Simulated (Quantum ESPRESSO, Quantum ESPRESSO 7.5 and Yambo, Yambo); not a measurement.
# SnS (puckered monolayer (GeS type)): G0W0 with Yambo, start to end

Aim: the G0W0 gap of SnS (puckered monolayer (GeS type)) on PBE, step by step.

Calculated with Quantum ESPRESSO 7.5 and Yambo 5.3.0; PBE and many-body steps on it, plane waves.

**The experiments to reproduce.**

- Gap 1.95 eV: optical gap from PL emission peak; micro-photoluminescence, 543 nm excitation; 300 K; monolayer (liquid-exfoliated sheets drop-cast on SiO2) on SiO2 (“Liquid Phase Isolation of SnS Monolayers with Enhanced Optoelectronic Properties”, 2022, pmc:9951343).

### Step 1. Starting point

The cell holds 4 atoms: 2 Sn and 2 S. Cell: a = 4.294 Å, b = 4.084 Å, c = 14.000 Å, α = 90.0°, β = 90.0°, γ = 90.0°. Vacuum lies along c.

The structure was relaxed with PBE. The runs that relaxed it are not among those shown.

### Step 2. Ground state

This step: Quantum ESPRESSO 7.5; DFT, PBE, plane waves, norm-conserving pseudopotentials.

The ground-state density comes first.

File pw.in:

```
&control
  calculation = 'scf'
  prefix = 'x'
  outdir = 'o'
  pseudo_dir = 'pseudo'
/
&system
  ibrav = 0
  nat = 4
  ntyp = 2
  ecutwfc = 84.0
  nbnd = 34
  force_symmorphic = .true.
/
&electrons
  conv_thr = 1e-10
  electron_maxstep = 80
  mixing_beta = 0.5
/
ATOMIC_SPECIES
  Sn 118.71 Sn.upf
  S 32.06 S.upf
CELL_PARAMETERS angstrom
  4.2937691730 0.0000000000 0.0000000000
  0.0000000000 4.0838561700 0.0000000000
  0.0000000000 0.0000000000 14.0000000000
ATOMIC_POSITIONS crystal
  Sn 0.0878374001 0.0000000000 0.6015523674
  S 0.5121625999 0.5000000000 0.5825085427
  Sn 0.5878374001 0.5000000000 0.3984506735
  S 0.0121625999 0.0000000000 0.4174944982
K_POINTS automatic
  8 8 1 0 0 0
```

The run is started by

```
$ OMP_NUM_THREADS=1 mpirun -n 4 pw.x -nk 4 -in pw.in > pw.out
```

Log:

```text
Program PWSCF v.7.5 starts

     This program is part of the open-source Quantum ESPRESSO suite
     for quantum simulation of materials; please cite
         "P. Giannozzi et al., J. Phys.:Condens. Matter 21 395502 (2009);
         "P. Giannozzi et al., J. Phys.:Condens. Matter 29 465901 (2017);
         "P. Giannozzi et al., J. Chem. Phys. 152 154105 (2020);
     in publications or presentations arising from this work. More details at
     Message from routine setup:
     using ibrav=0 with symmetry is DISCOURAGED, use correct ibrav instead

     G-vector sticks info

     bravais-lattice index     =            0
     lattice parameter (alat)  =       8.1140  a.u.
     unit-cell volume          =    1656.6615 (a.u.)^3
     number of atoms/cell      =            4
     number of atomic types    =            2
     number of electrons       =        56.00
     number of Kohn-Sham states=           34
     kinetic-energy cutoff     =      84.0000  Ry
     charge density cutoff     =     336.0000  Ry
     scf convergence threshold =      1.0E-10
     mixing beta               =       0.5000
     number of iterations used =            8  plain     mixing
     Exchange-correlation= PBE
                           (   1   4   3   4   0   0   0)

     celldm(1)=   8.114048  celldm(2)=   0.000000  celldm(3)=   0.000000
     celldm(4)=   0.000000  celldm(5)=   0.000000  celldm(6)=   0.000000

     crystal axes: (cart. coord. in units of alat)
               a(1) = (   1.000000   0.000000   0.000000 )
               a(2) = (   0.000000   0.951112   0.000000 )
               a(3) = (   0.000000   0.000000   3.260539 )

     reciprocal axes: (cart. coord. in units 2 pi/alat)
               b(1) = (  1.000000  0.000000  0.000000 )
               b(2) = (  0.000000  1.051401  0.000000 )
               b(3) = (  0.000000  0.000000  0.306698 )
     Pseudo is Norm-conserving + core correction, Zval = 22.0
     Generated using ONCVPSP code by D. R. Hamann
     Using radial grid of 1628 points,  6 beta functions with:
     Pseudo is Norm-conserving + core correction, Zval =  6.0
     Generated using ONCVPSP code by D. R. Hamann
     Using radial grid of 1146 points,  6 beta functions with:
     Sn               22.00   118.71000     Sn( 1.00)
     S                 6.00    32.06000     S ( 1.00)

      2 Sym. Ops. (no inversion) found

   Cartesian axes

     site n.     atom                  positions (alat units)
         1        Sn     tau(   1) = (   0.0878374   0.0000000   1.9613847  )
         2        S      tau(   2) = (   0.5121626   0.4755561   1.8992916  )
         3        Sn     tau(   3) = (   0.5878374   0.4755561   1.2991638  )
         4        S      tau(   4) = (   0.0121626   0.0000000   1.3612569  )

     number of k points=    25
                       cart. coord. in units 2pi/alat
        k(    1) = (   0.0000000   0.0000000   0.0000000), wk =   0.0312500
        k(    2) = (   0.0000000   0.1314251   0.0000000), wk =   0.0625000
        k(    3) = (   0.0000000   0.2628502   0.0000000), wk =   0.0625000
        k(    4) = (   0.0000000   0.3942753   0.0000000), wk =   0.0625000
        k(    5) = (   0.0000000  -0.5257003   0.0000000), wk =   0.0312500
        k(    6) = (   0.1250000   0.0000000   0.0000000), wk =   0.0625000
        k(    7) = (   0.1250000   0.1314251   0.0000000), wk =   0.1250000
        k(    8) = (   0.1250000   0.2628502   0.0000000), wk =   0.1250000
        k(    9) = (   0.1250000   0.3942753   0.0000000), wk =   0.1250000
        k(   10) = (   0.1250000  -0.5257003   0.0000000), wk =   0.0625000
     [... 13 further rows ...]
        k(   24) = (  -0.5000000   0.3942753   0.0000000), wk =   0.0625000
        k(   25) = (  -0.5000000  -0.5257003   0.0000000), wk =   0.0312500

     Dense  grid:   172389 G-vectors     FFT dimensions: (  48,  45, 160)

     Initial potential from superposition of free atoms

     starting charge      55.9969, renormalised to      56.0000
     Starting wfcs are   34 randomized atomic wfcs

     per-process dynamical memory:   185.4 Mb

     Self-consistent Calculation

     iteration #  1     ecut=    84.00 Ry     beta= 0.50

     Threshold (ethr) on eigenvalues was too large:
     Diagonalizing with lowered threshold

     total energy              =    -930.47442734 Ry
     estimated scf accuracy    <       0.23675217 Ry

     iteration #  2     ecut=    84.00 Ry     beta= 0.50

     total energy              =    -930.53477705 Ry
     estimated scf accuracy    <       0.06108690 Ry

     iteration #  3     ecut=    84.00 Ry     beta= 0.50

     total energy              =    -930.54649940 Ry
     estimated scf accuracy    <       0.00389901 Ry

     iteration #  4     ecut=    84.00 Ry     beta= 0.50

     total energy              =    -930.54706307 Ry
     estimated scf accuracy    <       0.00077016 Ry

     iteration #  5     ecut=    84.00 Ry     beta= 0.50

     total energy              =    -930.54711553 Ry
     estimated scf accuracy    <       0.00002637 Ry

     iteration #  6     ecut=    84.00 Ry     beta= 0.50

     total energy              =    -930.54712211 Ry
     estimated scf accuracy    <       0.00000517 Ry

     iteration #  7     ecut=    84.00 Ry     beta= 0.50

     total energy              =    -930.54712282 Ry
     estimated scf accuracy    <       0.00000253 Ry

     iteration #  8     ecut=    84.00 Ry     beta= 0.50

     total energy              =    -930.54712335 Ry
     estimated scf accuracy    <       0.00000030 Ry

     iteration #  9     ecut=    84.00 Ry     beta= 0.50

     total energy              =    -930.54712340 Ry
     estimated scf accuracy    <       0.00000002 Ry

     iteration # 10     ecut=    84.00 Ry     beta= 0.50

     total energy              =    -930.54712340 Ry
     estimated scf accuracy    <          1.9E-09 Ry

     iteration # 11     ecut=    84.00 Ry     beta= 0.50

     End of self-consistent calculation

          k = 0.0000 0.0000 0.0000 ( 21545 PWs)   bands (ev):

  -128.1787-128.1787 -83.9719 -83.9719 -83.9698 -83.9698 -83.9095 -83.9095
   -20.1583 -20.1490 -20.1419 -20.1353 -20.1315 -20.1037 -20.0947 -20.0895
   -20.0806 -20.0754 -12.3292 -10.9538  -5.4126  -3.5762  -2.7412  -2.2403
    -2.1414  -0.8888  -0.8662   0.6499   2.5521   4.3024   4.5543   4.9781
     5.4981   6.0640

          k = 0.0000 0.1314 0.0000 ( 21523 PWs)   bands (ev):

  -128.1787-128.1787 -83.9719 -83.9719 -83.9698 -83.9698 -83.9095 -83.9095
   -20.1554 -20.1465 -20.1435 -20.1381 -20.1290 -20.1040 -20.0949 -20.0885
   -20.0821 -20.0753 -12.2445 -10.9392  -5.6022  -3.9422  -2.6741  -2.1938
    -1.9835  -0.8808  -0.5246   0.5704   2.6713   4.3759   4.5592   4.6285
     5.0612   6.2952

          k = 0.0000 0.2629 0.0000 ( 21525 PWs)   bands (ev):

  -128.1787-128.1787 -83.9719 -83.9719 -83.9699 -83.9698 -83.9096 -83.9095
   -20.1502 -20.1474 -20.1417 -20.1408 -20.1246 -20.1054 -20.0952 -20.0860
   -20.0853 -20.0753 -12.0043 -10.9330  -5.9887  -4.7325  -2.4141  -1.9761
    -1.6316  -0.7841   0.0746   0.3331   3.0293   3.2187   4.1074   4.4745
     5.1089   5.2928

          k = 0.0000 0.3943 0.0000 ( 21550 PWs)   bands (ev):

     [... further k-points ...]

     highest occupied, lowest unoccupied level (ev):     0.8396    2.3665

!    total energy              =    -930.54712340 Ry
     estimated scf accuracy    <          5.3E-11 Ry

     The total energy is the sum of the following terms:
     one-electron contribution =   -1811.12667363 Ry
     hartree contribution      =     887.69661057 Ry
     xc contribution           =    -120.58997204 Ry
     ewald contribution        =     113.47291171 Ry

     convergence has been achieved in  11 iterations

     XML data file, charge density, pseudopotentials, collected wavefunctions

=------------------------------------------------------------------------------=
   JOB DONE.
=------------------------------------------------------------------------------=
```

The job ended after 67 s (4 MPI ranks of Arm Neoverse V2, shared host; peak memory 1 GiB; 4.5 min of CPU time).

This step gave:

| Property | Result |
| --- | --- |
| total energy | -12660.7386 eV |
| gap | 1.527 eV |
| k of the valence top | 0.375, 0, 0 |
| k of the conduction bottom | 0, 0.375, 0 |
| least direct gap | 1.609 eV |

The gap is indirect, with the least direct gap 0.08 eV higher.

### Step 3. Bands along the symmetry lines

Levels along a band path, at the cheap level, show where the edges lie and whether the meshes to come will hold them.

File pw.in:

```
&control
  calculation = 'bands'
  prefix = 'x'
  outdir = 'o'
  pseudo_dir = 'pseudo'
/
&system
  ibrav = 0
  nat = 4
  ntyp = 2
  ecutwfc = 84.0
  nbnd = 34
  force_symmorphic = .true.
/
&electrons
  conv_thr = 1e-9
  electron_maxstep = 80
  diago_full_acc = .true.
  diago_thr_init = 5e-6
/
ATOMIC_SPECIES
  Sn 118.71 Sn.upf
  S 32.06 S.upf
CELL_PARAMETERS angstrom
  4.2937691730 0.0000000000 0.0000000000
  0.0000000000 4.0838561700 0.0000000000
  0.0000000000 0.0000000000 14.0000000000
ATOMIC_POSITIONS crystal
  Sn 0.0878374001 0.0000000000 0.6015523674
  S 0.5121625999 0.5000000000 0.5825085427
  Sn 0.5878374001 0.5000000000 0.3984506735
  S 0.0121625999 0.0000000000 0.4174944982
K_POINTS crystal
  33
  0.00000000 0.00000000 0.00000000 1
  0.06250000 0.00000000 0.00000000 1
  0.12500000 0.00000000 0.00000000 1
  0.18750000 0.00000000 0.00000000 1
  0.25000000 0.00000000 0.00000000 1
  0.31250000 0.00000000 0.00000000 1
  0.37500000 0.00000000 0.00000000 1
  0.43750000 0.00000000 0.00000000 1
  0.50000000 0.00000000 0.00000000 1
  0.50000000 0.06250000 0.00000000 1
  0.50000000 0.12500000 0.00000000 1
  0.50000000 0.18750000 0.00000000 1
  0.50000000 0.25000000 0.00000000 1
  0.50000000 0.31250000 0.00000000 1
  0.50000000 0.37500000 0.00000000 1
  0.50000000 0.43750000 0.00000000 1
  0.50000000 0.50000000 0.00000000 1
  0.43750000 0.50000000 0.00000000 1
  0.37500000 0.50000000 0.00000000 1
  0.31250000 0.50000000 0.00000000 1
  0.25000000 0.50000000 0.00000000 1
  0.18750000 0.50000000 0.00000000 1
  0.12500000 0.50000000 0.00000000 1
  0.06250000 0.50000000 0.00000000 1
  0.00000000 0.50000000 0.00000000 1
  0.00000000 0.43750000 0.00000000 1
  0.00000000 0.37500000 0.00000000 1
  0.00000000 0.31250000 0.00000000 1
  0.00000000 0.25000000 0.00000000 1
  0.00000000 0.18750000 0.00000000 1
  0.00000000 0.12500000 0.00000000 1
  0.00000000 0.06250000 0.00000000 1
  0.00000000 0.00000000 0.00000000 1
```

Log:

```text
[banner, memory and clock lines left out]
Program PWSCF v.7.5 starts

     Atomic positions and unit cell read from directory:
     o/x.save/

     Message from routine setup:
     using ibrav=0 with symmetry is DISCOURAGED, use correct ibrav instead

     G-vector sticks info

     bravais-lattice index     =            0
     lattice parameter (alat)  =       8.1140  a.u.
     unit-cell volume          =    1656.6615 (a.u.)^3
     number of atoms/cell      =            4
     number of atomic types    =            2
     number of electrons       =        56.00
     number of Kohn-Sham states=           34
     kinetic-energy cutoff     =      84.0000  Ry
     charge density cutoff     =     336.0000  Ry
     Exchange-correlation= PBE
                           (   1   4   3   4   0   0   0)

     celldm(1)=   8.114048  celldm(2)=   0.000000  celldm(3)=   0.000000
     celldm(4)=   0.000000  celldm(5)=   0.000000  celldm(6)=   0.000000

     crystal axes: (cart. coord. in units of alat)
               a(1) = (   1.000000   0.000000   0.000000 )
               a(2) = (   0.000000   0.951112   0.000000 )
               a(3) = (   0.000000   0.000000   3.260539 )

     reciprocal axes: (cart. coord. in units 2 pi/alat)
               b(1) = (  1.000000  0.000000  0.000000 )
               b(2) = (  0.000000  1.051401  0.000000 )
               b(3) = (  0.000000  0.000000  0.306698 )
     Pseudo is Norm-conserving + core correction, Zval = 22.0
     Generated using ONCVPSP code by D. R. Hamann
     Using radial grid of 1628 points,  6 beta functions with:
     Pseudo is Norm-conserving + core correction, Zval =  6.0
     Generated using ONCVPSP code by D. R. Hamann
     Using radial grid of 1146 points,  6 beta functions with:
     Sn               22.00   118.71000     Sn( 1.00)
     S                 6.00    32.06000     S ( 1.00)

      2 Sym. Ops. (no inversion) found

   Cartesian axes

     site n.     atom                  positions (alat units)
         1        Sn     tau(   1) = (   0.0878374   0.0000000   1.9613847  )
         2        S      tau(   2) = (   0.5121626   0.4755561   1.8992916  )
         3        Sn     tau(   3) = (   0.5878374   0.4755561   1.2991638  )
         4        S      tau(   4) = (   0.0121626   0.0000000   1.3612569  )

     number of k points=    33
                       cart. coord. in units 2pi/alat
        k(    1) = (   0.0000000   0.0000000   0.0000000), wk =   0.0606061
        k(    2) = (   0.0625000   0.0000000   0.0000000), wk =   0.0606061
        k(    3) = (   0.1250000   0.0000000   0.0000000), wk =   0.0606061
[...]
[... 21 further rows ...]
        k(   32) = (   0.0000000   0.0657125   0.0000000), wk =   0.0606061
        k(   33) = (   0.0000000   0.0000000   0.0000000), wk =   0.0606061

     Dense  grid:   172389 G-vectors     FFT dimensions: (  48,  45, 160)

     The potential is recalculated from file :
     o/x.save/charge-density

     Starting wfcs are   34 randomized atomic wfcs

     Band Structure Calculation

     End of band structure calculation

          k = 0.0000 0.0000 0.0000 ( 21545 PWs)   bands (ev):

  -128.1788-128.1787 -83.9719 -83.9719 -83.9699 -83.9698 -83.9096 -83.9095
   -20.1583 -20.1491 -20.1420 -20.1354 -20.1315 -20.1037 -20.0948 -20.0895
   -20.0806 -20.0754 -12.3292 -10.9538  -5.4126  -3.5762  -2.7412  -2.2403
    -2.1414  -0.8888  -0.8662   0.6499   2.5521   4.3024   4.5543   4.9780
     5.4981   6.0640

          k = 0.0625 0.0000 0.0000 ( 21571 PWs)   bands (ev):

  -128.1788-128.1787 -83.9720 -83.9719 -83.9699 -83.9699 -83.9096 -83.9095
[...]
5.3717   6.1008

          k = 0.1250 0.0000 0.0000 ( 21563 PWs)   bands (ev):

  -128.1788-128.1787 -83.9720 -83.9719 -83.9699 -83.9699 -83.9096 -83.9095
[...]
5.0531   6.1663

[...]
k = 0.0000 0.0657 0.0000 ( 21561 PWs)   bands (ev):

  -128.1788-128.1787 -83.9720 -83.9719 -83.9699 -83.9698 -83.9096 -83.9095
[...]
5.3088   6.1832

          k = 0.0000 0.0000 0.0000 ( 21545 PWs)   bands (ev):

  -128.1788-128.1787 -83.9719 -83.9719 -83.9699 -83.9698 -83.9096 -83.9095
[...]
-20.0806 -20.0754 -12.3292 -10.9538  -5.4126  -3.5762  -2.7412  -2.2403
    -2.1414  -0.8888  -0.8662   0.6499   2.5521   4.3024   4.5543   4.9780
     5.4981   6.0640

     XML data file, pseudopotentials, collected wavefunctions
```

The job ended after 21 s (4 MPI ranks; peak memory 0.69 GiB).

This step gave:

| Item | Value |
| --- | --- |
| gap | 1.498 eV |
| k of the valence top | 0.375, 0, 0 |
| k of the conduction bottom | 0, 0.4375, 0 |
| least direct gap | 1.609 eV |

The gap is 1.498 eV, −0.029 eV from the run before at this level.

Electronic bands along the path, in eV, zero at the top of the highest filled band:

| point | band 25 | band 26 | band 27 | band 28 | band 29 | band 30 | band 31 | band 32 |
| --- | --- | --- | --- | --- | --- | --- | --- | --- |
| Γ | -2.98 | -1.73 | -1.71 | -0.19 | 1.71 | 3.46 | 3.71 | 4.14 |
| halfway | -2.38 | -1.60 | -0.58 | -0.57 | 2.21 | 2.38 | 3.43 | 3.44 |
| X | -1.83 | -1.83 | -0.29 | -0.29 | 1.90 | 1.90 | 2.99 | 2.99 |
| halfway | -2.25 | -2.25 | -1.16 | -1.16 | 2.82 | 2.82 | 3.94 | 3.94 |
| S | -3.21 | -3.21 | -1.50 | -1.50 | 3.65 | 3.65 | 4.56 | 4.56 |
| halfway | -2.34 | -2.34 | -1.26 | -1.26 | 2.69 | 2.69 | 3.84 | 3.84 |
| Y | -1.83 | -1.83 | -0.48 | -0.48 | 1.77 | 1.77 | 2.75 | 2.75 |
| halfway | -2.47 | -1.62 | -0.77 | -0.51 | 2.19 | 2.38 | 3.27 | 3.63 |
| Γ | -2.98 | -1.73 | -1.71 | -0.19 | 1.71 | 3.46 | 3.71 | 4.14 |

[end of part 1 of 3]

[Paths, hosts, dates, memory and timing lines, banners, echoed tables and standing remarks are left out of the program output.]

[Logs are printed without paths, hosts, clocks, repeated set-up lines and the standing remarks that a program may print on its own settings, such as how far it seeks lower states.]

[Runs of the session that timed out or met a known fault of the program may be left out.]

[Hosts, paths, dates, database ids (printed as entryN), source tags and the programs' standing remarks are cut or masked in the printed files.]
